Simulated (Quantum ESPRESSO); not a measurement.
Records of electronic-structure calculations.

**E(M) of TmCd**

It takes space group Pm-3m (No. 221, cubic). Conventional cell: a = 3.645 Å, b = 3.645 Å, c = 3.645 Å, α = 90.00°, β = 90.00°, γ = 90.00°. Nearest to Tm lie 8 Cd at 3.16 Å. Nearest to Cd lie 8 Tm at 3.16 Å. Farther neighbours are not listed.

- method: PBE with U = 4.8 eV on Tm f (atomic projectors); plane waves with SSSP 1.3 efficiency PBE potentials, no spin-orbit coupling (and 1 further level or step)
- program: Quantum ESPRESSO 7.5
- settings of one run: SSSP 1.3 efficiency PBE, cutoff 816.34 eV, 8×8×8 k-mesh, 26 bands, fermi-dirac occupations, smearing width 0.136 eV, collinear spin, SCF threshold 4.00e-9, Hubbard form dudarev, Hubbard projectors atomic, starting moments 2 0 μB
- cost: 10 runs, 31 min in all on 2 MPI ranks of Arm Neoverse V2, shared host (the runs of this entry)
- notes: The run is spin-polarised, with a total moment of 1.09 μB a cell (absolute 1.13). Known weakness: open f shell state may not be lowest. The cell holds one seeded atom, so opposed orders, which may lie lower, cannot form in it. Open 4f shells have many stationary orbital fillings, so the state need not be the lowest, and spin-only moments miss the orbital part. Degenerate orbitals of a corrected shell are partly filled. Whether a state of lower symmetry lies under this one was not tested; under a U it often does.
- moment of the free run: 1.09 μB a cell
- ΔE/ΔM² from the lowest point to 1.27 and to 0.84 μB: 240 and 246 meV/μB²

The points show one minimum alone. No converged point was had at 0 μB.

[Hosts, paths, dates, database ids (printed as entryN), source tags and the programs' standing remarks are cut or masked in the printed files.]

[Where a cell is said to come from a database of computed structures, the database is the Materials Project.]
